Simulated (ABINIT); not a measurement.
## Beyond one shot: LiBr (Fm-3m)

Wanted: G0W0 and self-consistent gaps of LiBr (Fm-3m), with the cost of the cycles.

Method: PBE and many-body steps on it, plane waves, in ABINIT 10.8.3.

This is a report of a sequence of runs, with most program output left out.

## (1) Set-up

Symmetry: Fm-3m, No. 225, cubic system. Conventional cell: a = 5.501 Å, b = 5.501 Å, c = 5.501 Å, α = 90.00°, β = 90.00°, γ = 90.00°. Nearest to Li lie 6 Br at 2.75 Å. Nearest to Br lie 6 Li at 2.75 Å. Farther neighbours and most contacts between anions are not listed.

As a file:

```cif
data_structure
_symmetry_space_group_name_H-M 'Fm-3m'
_symmetry_Int_Tables_number 225
_cell_length_a 5.5013
_cell_length_b 5.5013
_cell_length_c 5.5013
_cell_angle_alpha 90.000
_cell_angle_beta 90.000
_cell_angle_gamma 90.000
_cell_volume 166.49
loop_
_atom_site_label
_atom_site_type_symbol
_atom_site_symmetry_multiplicity
_atom_site_Wyckoff_symbol
_atom_site_fract_x
_atom_site_fract_y
_atom_site_fract_z
_atom_site_occupancy
Li1 Li 4 a 0.00000 0.00000 0.00000 1
Br1 Br 4 b 0.50000 0.00000 0.00000 1
```

The cell and positions come from the Crystallography Open Database and are kept as given unless a step says otherwise.

## (2) Empty states on the mesh, 4×4×4 mesh, 59 bands

This step: ABINIT 10.8.3; DFT, PBE, plane waves, norm-conserving pseudopotentials.

The sums over transitions need many empty states on a uniform mesh; this step solves for them.

Input file run.abi:

```
acell 3*1.0 Angstrom
rprim 
  0.000000000000 2.750650000000 2.750650000000
  2.750650000000 0.000000000000 2.750650000000
  2.750650000000 2.750650000000 0.000000000000
ntypat 2
znucl 3 35
natom 2
typat 1 2
xred 
  0.000000000000 0.000000000000 0.000000000000
  0.500000000000 0.500000000000 0.500000000000
pp_dirpath "pseudos"
pseudos "Li.upf, Br.upf"
ecut 33
ngkpt 4 4 4
nshiftk 1
shiftk 0 0 0
kptopt 1
chksymbreak 0
iscf -2
irdden 1
istwfk *1
nband 59
nbdbuf 4
tolwfr 1e-09
nstep 60
prtvol 0
indata_prefix "in"
outdata_prefix "out"
tmpdata_prefix "tmp"
```

Launch:

```console
> OMP_NUM_THREADS=1 mpirun -n 4 abinit run.abi > log
```

Run time: 22 s. Hardware: 4 MPI ranks of AMD EPYC 7571, shared host; peak memory 0.3 GiB.

This step gave:

```yaml
gap: 4.938 eV
k_of_the_valence_top: 0, 0, 0
k_of_the_conduction_bottom: 0, 0, 0
least_direct_gap: 4.938 eV
k_points_computed: 8
lowest_point_of_the_top_converged_band_above_the_valence_top: 54.4522 eV
```

On this mesh the gap is 4.938 eV.

The density comes from a self-consistent run that is not shown.

## (3) Screening, 4×4×4 mesh, 55 bands, screening to 130.6 eV

The RPA dielectric matrix is built and inverted for each q.

This step: RPA screening on PBE, plane waves, norm-conserving pseudopotentials.

Changes to run.abi since step 2:

```diff
@@ -20,10 +20,11 @@
 chksymbreak 0
-iscf -2
-irdden 1
 istwfk *1
-nband 59
-nbdbuf 4
-tolwfr 1e-09
-nstep 60
-prtvol 0
+occopt 1
+irdwfk 1
+optdriver 3
+nband 55
+ecuteps 4.8
+inclvkb 2
+awtr 1
+symchi 1
 indata_prefix "in"
```

It took 10 s on 4 MPI ranks; peak memory 0.5 GiB.

This step gave:

```yaml
eps_infinity_with_local_fields_on_this_mesh_along_the_program_s_q_direction: 3.340
the_same_without_local_fields: 3.950
plasma_frequency: 18.20 eV
plane_waves_in_the_screening_matrix: 137
```

Local fields lower ε∞ by 15 %. On a Γ-centred mesh this coarse the value itself is usually too large, while a short band sum pulls it down.

## (4) G0W0

The self-energy is evaluated for the states that the input lists, and the levels follow from it, in one-shot runs by the linearised quasiparticle equation.

This step: G0W0 on PBE, plane waves, norm-conserving pseudopotentials.

Changes to run.abi since step 3:

```diff
@@ -23,8 +23,15 @@
 irdwfk 1
-optdriver 3
+optdriver 4
 nband 55
+gwcalctyp 0
+ecutsigx 33
+symsigma 1
+nkptgw 1
+kptgw 
+  0.0000000000 0.0000000000 0.0000000000
+bdgw 
+  3 9
 ecuteps 4.8
-inclvkb 2
-awtr 1
-symchi 1
+irdscr 1
+ppmodel 1
 indata_prefix "in"
```

Wall time 6.4 s (4 MPI ranks); peak memory 0.5 GiB; 25 s of CPU time.

This step gave:

* G0W0 gap on the points computed: 6.934 eV
* starting gap on the mesh: 4.938 eV
* k of the valence top: 0, 0, 0
* k of the conduction bottom: 0, 0, 0
* Z at the valence top: 0.809
* Z at the conduction bottom: 0.841
* least direct G0W0 gap on the computed points: 6.934 eV

The gap on the mesh goes from 4.94 eV to 6.93 eV, a correction of +2.00 eV.

## (5) evGW0, cycle 1

This step: evGW0 on PBE, plane waves, norm-conserving pseudopotentials.

Changes to run.abi since step 4:

```diff
@@ -25,10 +25,24 @@
 nband 55
-gwcalctyp 0
+gwcalctyp 10
 ecutsigx 33
 symsigma 1
-nkptgw 1
+nkptgw 8
 kptgw 
   0.0000000000 0.0000000000 0.0000000000
+  0.2500000000 0.0000000000 0.0000000000
+  0.5000000000 0.0000000000 0.0000000000
+  0.2500000000 0.2500000000 0.0000000000
+  0.5000000000 0.2500000000 0.0000000000
+  -0.2500000000 0.2500000000 0.0000000000
+  0.5000000000 0.5000000000 0.0000000000
+  -0.2500000000 0.5000000000 0.2500000000
 bdgw 
-  3 9
+  1 15
+  1 15
+  1 15
+  1 15
+  1 15
+  1 15
+  1 15
+  1 15
 ecuteps 4.8
```

Wall time 75 s (4 MPI ranks); peak memory 1.1 GiB; 5 min of CPU time.

Numbers from this step:

```yaml
quasiparticle_gap_on_the_mesh: 7.369 eV
gap_of_the_density_functional_on_the_mesh: 4.938 eV
k_of_the_valence_top: 0, 0, 0
k_of_the_conduction_bottom: 0, 0, 0
z_at_the_valence_top: 0.809
z_at_the_conduction_bottom: 0.841
least_direct_quasiparticle_gap_on_the_computed_points: 7.369 eV
```

Against G0W0 in ABINIT (4×4×4 mesh, 55 bands, screening to 130.6 eV, Godby-Needs plasmon pole), the gap moves by +0.435 eV. This first cycle still uses the starting levels; it takes the full correction, at all points of the mesh, and its linearised value is 6.934 eV.

## (6) evGW0, cycle 2

The corrected levels of the last cycle go back in.

Changes to run.abi since step 5:

```diff
@@ -50,2 +50,3 @@
 ppmodel 1
+irdqps 1
 indata_prefix "in"
```

Run time: 77 s. Hardware: 4 MPI ranks; peak memory 1.1 GiB.

Numbers from this step:

```yaml
quasiparticle_gap_on_the_mesh: 7.235 eV
gap_of_the_density_functional_on_the_mesh: 4.938 eV
k_of_the_valence_top: 0, 0, 0
k_of_the_conduction_bottom: 0, 0, 0
least_direct_quasiparticle_gap_on_the_computed_points: 7.235 eV
```

Against the cycle before, the gap moves by −0.134 eV.

## (7) evGW0, cycle 3

run.abi is that of step 6.

It took 82 s on 4 MPI ranks; peak memory 1.1 GiB.

Numbers from this step:

* quasiparticle gap on the mesh: 7.247 eV
* gap of the density functional on the mesh: 4.938 eV
* k of the valence top: 0, 0, 0
* k of the conduction bottom: 0, 0, 0
* least direct quasiparticle gap on the computed points: 7.247 eV

Against the cycle before, the gap moves by +0.012 eV.

## (8) evGW0, cycle 4

run.abi is that of step 7.

The job ended after 79 s (4 MPI ranks; peak memory 1.1 GiB; 5.2 min of CPU time).

This step gave:

```yaml
quasiparticle_gap_on_the_mesh: 7.244 eV
gap_of_the_density_functional_on_the_mesh: 4.938 eV
k_of_the_valence_top: 0, 0, 0
k_of_the_conduction_bottom: 0, 0, 0
least_direct_quasiparticle_gap_on_the_computed_points: 7.244 eV
```

Against the cycle before, the gap moves by −0.003 eV.

## (9) Screening, 4×4×4 mesh, 55 bands, screening to 130.6 eV

This step: RPA screening on PBE, plane waves, norm-conserving pseudopotentials.

Input file run.abi:

```
acell 3*1.0 Angstrom
rprim 
  0.000000000000 2.750650000000 2.750650000000
  2.750650000000 0.000000000000 2.750650000000
  2.750650000000 2.750650000000 0.000000000000
ntypat 2
znucl 3 35
natom 2
typat 1 2
xred 
  0.000000000000 0.000000000000 0.000000000000
  0.500000000000 0.500000000000 0.500000000000
pp_dirpath "pseudos"
pseudos "Li.upf, Br.upf"
ecut 33
ngkpt 4 4 4
nshiftk 1
shiftk 0 0 0
kptopt 1
chksymbreak 0
istwfk *1
occopt 1
irdwfk 1
optdriver 3
nband 55
ecuteps 4.8
inclvkb 2
awtr 1
symchi 1
gwcalctyp 10
mbpt_sciss 2.492 eV
nqptdm 1
qptdm 
  0 0 0
indata_prefix "in"
outdata_prefix "out"
tmpdata_prefix "tmp"
```

It took 5.7 s on 4 MPI ranks; peak memory 0.21 GiB.

Numbers from this step:

| Quantity | Value |
| --- | --- |
| ε∞ with local fields, on this mesh, along the program's q direction | 2.839 |
| the same without local fields | 3.264 |
| plasma frequency | 18.20 eV |
| plane waves in the screening matrix | 137 |

This screening uses the functional's bands under a rigid shift, the mean opening of the cycle before.

## (10) Screening, 4×4×4 mesh, 55 bands, screening to 130.6 eV

This step: RPA screening on PBE from quasiparticle energies, plane waves, norm-conserving pseudopotentials.

Changes to run.abi since step 9:

```diff
@@ -29,7 +29,13 @@
 symchi 1
+irdqps 1
 gwcalctyp 10
-mbpt_sciss 2.492 eV
-nqptdm 1
+nqptdm 7
 qptdm 
-  0 0 0
+  0.2500000000 0.0000000000 0.0000000000
+  0.5000000000 0.0000000000 0.0000000000
+  0.2500000000 0.2500000000 0.0000000000
+  0.5000000000 0.2500000000 0.0000000000
+  -0.2500000000 0.2500000000 0.0000000000
+  0.5000000000 0.5000000000 0.0000000000
+  -0.2500000000 0.5000000000 0.2500000000
 indata_prefix "in"
```

Input file mrgscr.stdin:

```
2
merged
q0_SCR
out_SCR
1
```

Launch:

```console
> OMP_NUM_THREADS=1 mpirun -n 4 abinit run.abi > log; mrgscr < mrgscr.stdin
```

Wall time 9.3 s (4 MPI ranks); peak memory 0.47 GiB; 36 s of CPU time.

This step gave:

| Item | Value |
| --- | --- |
| plasma frequency | 18.20 eV |
| plane waves in the screening matrix | 137 |

This screening reads the quasiparticle levels of the cycle before.

## (11) evGW, cycle 1

This step: evGW on PBE, plane waves, norm-conserving pseudopotentials.

Changes to run.abi since step 10:

```diff
@@ -23,12 +23,10 @@
 irdwfk 1
-optdriver 3
+optdriver 4
 nband 55
-ecuteps 4.8
-inclvkb 2
-awtr 1
-symchi 1
-irdqps 1
 gwcalctyp 10
-nqptdm 7
-qptdm 
+ecutsigx 33
+symsigma 1
+nkptgw 8
+kptgw 
+  0.0000000000 0.0000000000 0.0000000000
   0.2500000000 0.0000000000 0.0000000000
@@ -40,2 +38,15 @@
   -0.2500000000 0.5000000000 0.2500000000
+bdgw 
+  1 15
+  1 15
+  1 15
+  1 15
+  1 15
+  1 15
+  1 15
+  1 15
+ecuteps 4.8
+irdscr 1
+ppmodel 1
+irdqps 1
 indata_prefix "in"
```

Launch:

```console
> OMP_NUM_THREADS=1 mpirun -n 4 abinit run.abi > log
```

Wall time 80 s (4 MPI ranks); peak memory 1.1 GiB.

This step gave:

- quasiparticle gap on the mesh: 7.707 eV
- gap of the density functional on the mesh: 4.938 eV
- k of the valence top: 0, 0, 0
- k of the conduction bottom: 0, 0, 0
- least direct quasiparticle gap on the computed points: 7.707 eV

Against G0W0 in ABINIT (4×4×4 mesh, 55 bands, screening to 130.6 eV, Godby-Needs plasmon pole), the gap moves by +0.773 eV.

## (12) Screening, 4×4×4 mesh, 55 bands, screening to 130.6 eV

This step: RPA screening on PBE, plane waves, norm-conserving pseudopotentials.

Input file run.abi:

```
acell 3*1.0 Angstrom
rprim 
  0.000000000000 2.750650000000 2.750650000000
  2.750650000000 0.000000000000 2.750650000000
  2.750650000000 2.750650000000 0.000000000000
ntypat 2
znucl 3 35
natom 2
typat 1 2
xred 
  0.000000000000 0.000000000000 0.000000000000
  0.500000000000 0.500000000000 0.500000000000
pp_dirpath "pseudos"
pseudos "Li.upf, Br.upf"
ecut 33
ngkpt 4 4 4
nshiftk 1
shiftk 0 0 0
kptopt 1
chksymbreak 0
istwfk *1
occopt 1
irdwfk 1
optdriver 3
nband 55
ecuteps 4.8
inclvkb 2
awtr 1
symchi 1
gwcalctyp 10
mbpt_sciss 2.984 eV
nqptdm 1
qptdm 
  0 0 0
indata_prefix "in"
outdata_prefix "out"
tmpdata_prefix "tmp"
```

It took 6.4 s on 4 MPI ranks; peak memory 0.49 GiB; 24 s of CPU time.

This step gave:

* ε∞ with local fields, on this mesh, along the program's q direction: 2.766
* the same without local fields: 3.167
* plasma frequency: 18.20 eV
* plane waves in the screening matrix: 137

This screening uses the functional's bands under a rigid shift, the mean opening of the cycle before.

## (13) Screening, 4×4×4 mesh, 55 bands, screening to 130.6 eV

This step: RPA screening on PBE from quasiparticle energies, plane waves, norm-conserving pseudopotentials.

Changes to run.abi since step 12:

```diff
@@ -29,7 +29,13 @@
 symchi 1
+irdqps 1
 gwcalctyp 10
-mbpt_sciss 2.984 eV
-nqptdm 1
+nqptdm 7
 qptdm 
-  0 0 0
+  0.2500000000 0.0000000000 0.0000000000
+  0.5000000000 0.0000000000 0.0000000000
+  0.2500000000 0.2500000000 0.0000000000
+  0.5000000000 0.2500000000 0.0000000000
+  -0.2500000000 0.2500000000 0.0000000000
+  0.5000000000 0.5000000000 0.0000000000
+  -0.2500000000 0.5000000000 0.2500000000
 indata_prefix "in"
```

mrgscr.stdin is that of step 10.

Launch:

```console
> OMP_NUM_THREADS=1 mpirun -n 4 abinit run.abi > log; mrgscr < mrgscr.stdin
```

Wall time 13 s (4 MPI ranks); peak memory 0.47 GiB; 53 s of CPU time.

Numbers from this step:

| Property | Result |
| --- | --- |
| plasma frequency | 18.20 eV |
| plane waves in the screening matrix | 137 |

This screening reads the quasiparticle levels of the cycle before.

## (14) evGW, cycle 2

This step: evGW on PBE, plane waves, norm-conserving pseudopotentials.

Changes to run.abi since step 13:

```diff
@@ -23,12 +23,10 @@
 irdwfk 1
-optdriver 3
+optdriver 4
 nband 55
-ecuteps 4.8
-inclvkb 2
-awtr 1
-symchi 1
-irdqps 1
 gwcalctyp 10
-nqptdm 7
-qptdm 
+ecutsigx 33
+symsigma 1
+nkptgw 8
+kptgw 
+  0.0000000000 0.0000000000 0.0000000000
   0.2500000000 0.0000000000 0.0000000000
@@ -40,2 +38,15 @@
   -0.2500000000 0.5000000000 0.2500000000
+bdgw 
+  1 15
+  1 15
+  1 15
+  1 15
+  1 15
+  1 15
+  1 15
+  1 15
+ecuteps 4.8
+irdscr 1
+ppmodel 1
+irdqps 1
 indata_prefix "in"
```

Launch:

```console
> OMP_NUM_THREADS=1 mpirun -n 4 abinit run.abi > log
```

The job ended after 70 s (4 MPI ranks; peak memory 1.1 GiB).

Numbers from this step:

```yaml
quasiparticle_gap_on_the_mesh: 7.780 eV
gap_of_the_density_functional_on_the_mesh: 4.938 eV
k_of_the_valence_top: 0, 0, 0
k_of_the_conduction_bottom: 0, 0, 0
least_direct_quasiparticle_gap_on_the_computed_points: 7.780 eV
```

Against the cycle before, the gap moves by +0.073 eV.

## (15) Screening, 4×4×4 mesh, 55 bands, screening to 130.6 eV

This step: RPA screening on PBE, plane waves, norm-conserving pseudopotentials.

Input file run.abi:

```
acell 3*1.0 Angstrom
rprim 
  0.000000000000 2.750650000000 2.750650000000
  2.750650000000 0.000000000000 2.750650000000
  2.750650000000 2.750650000000 0.000000000000
ntypat 2
znucl 3 35
natom 2
typat 1 2
xred 
  0.000000000000 0.000000000000 0.000000000000
  0.500000000000 0.500000000000 0.500000000000
pp_dirpath "pseudos"
pseudos "Li.upf, Br.upf"
ecut 33
ngkpt 4 4 4
nshiftk 1
shiftk 0 0 0
kptopt 1
chksymbreak 0
istwfk *1
occopt 1
irdwfk 1
optdriver 3
nband 55
ecuteps 4.8
inclvkb 2
awtr 1
symchi 1
gwcalctyp 10
mbpt_sciss 3.061 eV
nqptdm 1
qptdm 
  0 0 0
indata_prefix "in"
outdata_prefix "out"
tmpdata_prefix "tmp"
```

The job ended after 5.5 s (4 MPI ranks; peak memory 0.21 GiB).

This step gave:

```yaml
eps_infinity_with_local_fields_on_this_mesh_along_the_program_s_q_direction: 2.756
the_same_without_local_fields: 3.152
plasma_frequency: 18.20 eV
plane_waves_in_the_screening_matrix: 137
```

This screening uses the functional's bands under a rigid shift, the mean opening of the cycle before.

## (16) Screening, 4×4×4 mesh, 55 bands, screening to 130.6 eV

This step: RPA screening on PBE from quasiparticle energies, plane waves, norm-conserving pseudopotentials.

Changes to run.abi since step 15:

```diff
@@ -29,7 +29,13 @@
 symchi 1
+irdqps 1
 gwcalctyp 10
-mbpt_sciss 3.061 eV
-nqptdm 1
+nqptdm 7
 qptdm 
-  0 0 0
+  0.2500000000 0.0000000000 0.0000000000
+  0.5000000000 0.0000000000 0.0000000000
+  0.2500000000 0.2500000000 0.0000000000
+  0.5000000000 0.2500000000 0.0000000000
+  -0.2500000000 0.2500000000 0.0000000000
+  0.5000000000 0.5000000000 0.0000000000
+  -0.2500000000 0.5000000000 0.2500000000
 indata_prefix "in"
```

mrgscr.stdin is that of step 13.

Launch:

```console
> OMP_NUM_THREADS=1 mpirun -n 4 abinit run.abi > log; mrgscr < mrgscr.stdin
```

It took 9.4 s on 4 MPI ranks; peak memory 0.47 GiB; 36 s of CPU time.

Numbers from this step:

* plasma frequency: 18.20 eV
* plane waves in the screening matrix: 137

This screening reads the quasiparticle levels of the cycle before.

## (17) evGW, cycle 3

This step: evGW on PBE, plane waves, norm-conserving pseudopotentials.

Changes to run.abi since step 16:

```diff
@@ -23,12 +23,10 @@
 irdwfk 1
-optdriver 3
+optdriver 4
 nband 55
-ecuteps 4.8
-inclvkb 2
-awtr 1
-symchi 1
-irdqps 1
 gwcalctyp 10
-nqptdm 7
-qptdm 
+ecutsigx 33
+symsigma 1
+nkptgw 8
+kptgw 
+  0.0000000000 0.0000000000 0.0000000000
   0.2500000000 0.0000000000 0.0000000000
@@ -40,2 +38,15 @@
   -0.2500000000 0.5000000000 0.2500000000
+bdgw 
+  1 15
+  1 15
+  1 15
+  1 15
+  1 15
+  1 15
+  1 15
+  1 15
+ecuteps 4.8
+irdscr 1
+ppmodel 1
+irdqps 1
 indata_prefix "in"
```

Launch:

```console
> OMP_NUM_THREADS=1 mpirun -n 4 abinit run.abi > log
```

Elapsed: 71 s, on 4 MPI ranks; peak memory 1.1 GiB.

This step gave:

```yaml
quasiparticle_gap_on_the_mesh: 7.788 eV
gap_of_the_density_functional_on_the_mesh: 4.938 eV
k_of_the_valence_top: 0, 0, 0
k_of_the_conduction_bottom: 0, 0, 0
least_direct_quasiparticle_gap_on_the_computed_points: 7.788 eV
```

Against the cycle before, the gap moves by +0.008 eV.

## (18) Side by side

Times are wall times on 4 MPI ranks of AMD EPYC 7571, shared host, good to a factor of about two. A run's time includes the screening step that it read.

```csv
run,mesh,bands,screening cutoff (eV),DFT gap (eV),gap on the mesh (eV),direct (eV),ε∞ used,time
G0W0,4×4×4,55,130.6,4.938,6.934,6.934,3.34,17 s
"evGW0, cycle 1",4×4×4,55,130.6,4.938,7.369,7.369,3.34,86 s
"evGW0, cycle 2",4×4×4,55,130.6,4.938,7.235,7.235,3.34,87 s
"evGW0, cycle 3",4×4×4,55,130.6,4.938,7.247,7.247,3.34,93 s
"evGW0, cycle 4",4×4×4,55,130.6,4.938,7.244,7.244,3.34,89 s
"evGW, cycle 1",4×4×4,55,130.6,4.938,7.707,7.707,2.84,95 s
"evGW, cycle 2",4×4×4,55,130.6,4.938,7.780,7.780,2.77,90 s
"evGW, cycle 3",4×4×4,55,130.6,4.938,7.788,7.788,2.76,86 s
```

## (19) Results

```json
{
  "G0W0": "6.934 eV",
  "evGW0, cycle 1": "7.369 eV",
  "evGW0, cycle 2": "7.235 eV",
  "evGW0, cycle 3": "7.247 eV",
  "evGW0, cycle 4": "7.244 eV",
  "evGW, cycle 1": "7.707 eV",
  "evGW, cycle 2": "7.780 eV",
  "evGW, cycle 3": "7.788 eV",
  "known limits": "not at the basis limit; no spin-orbit coupling; coarse k mesh"
}
```

What this shows: Only the bands that the input lists are updated; the others, empty or deep, keep the functional's energies or take a rigid shift. The evGW loop starts from the last levels of evGW0, so its cycles and time come on top of those. evGW0 ends at 7.24 eV, +0.31 eV from G0W0, after 4 cycles that took 5.2 min beside the first screening; the last moved the gap by 0.003 eV. evGW ends at 7.79 eV, +0.85 eV from G0W0, after 3 cycles that took 4.5 min beside the first screening; the last moved the gap by 0.008 eV. The first cycle of evGW0 takes the full correction, without the factor Z, so it overshoots the one-shot value. Bands and cutoff are finite, so the gap is not at the basis limit. The miss can reach some tenths of an eV and take either sign; the mesh is an error of its own. The 4×4×4 mesh is coarse for this cell, which bears on the long-range parts of exchange and screening. In the updated screening the q = 0 part is built from Kohn-Sham bands under a rigid shift, the other q from the quasiparticle levels. The many-body steps are scalar-relativistic: spin-orbit coupling is not in them.

[Paths, hosts, dates, memory and timing lines, banners, echoed tables and standing remarks are left out of the program output.]

[Logs are printed without paths, hosts, clocks, repeated set-up lines and the standing remarks that a program may print on its own settings, such as how far it seeks lower states.]

[Runs of the session that timed out or met a known fault of the program may be left out.]

[Hosts, paths, dates, database ids (printed as entryN), source tags and the programs' standing remarks are cut or masked in the printed files.]

[G0W0 gaps are taken among the corrected bands and points alone; a level outside them can change the order at an edge.]

[Where the unnamed code stands beside ABINIT at settings called matched, ABINIT's density can come from a denser mesh and the files from another edition; pairs whose starting gaps differed by over 0.03 eV were left out, so agreement reads better than it is.]
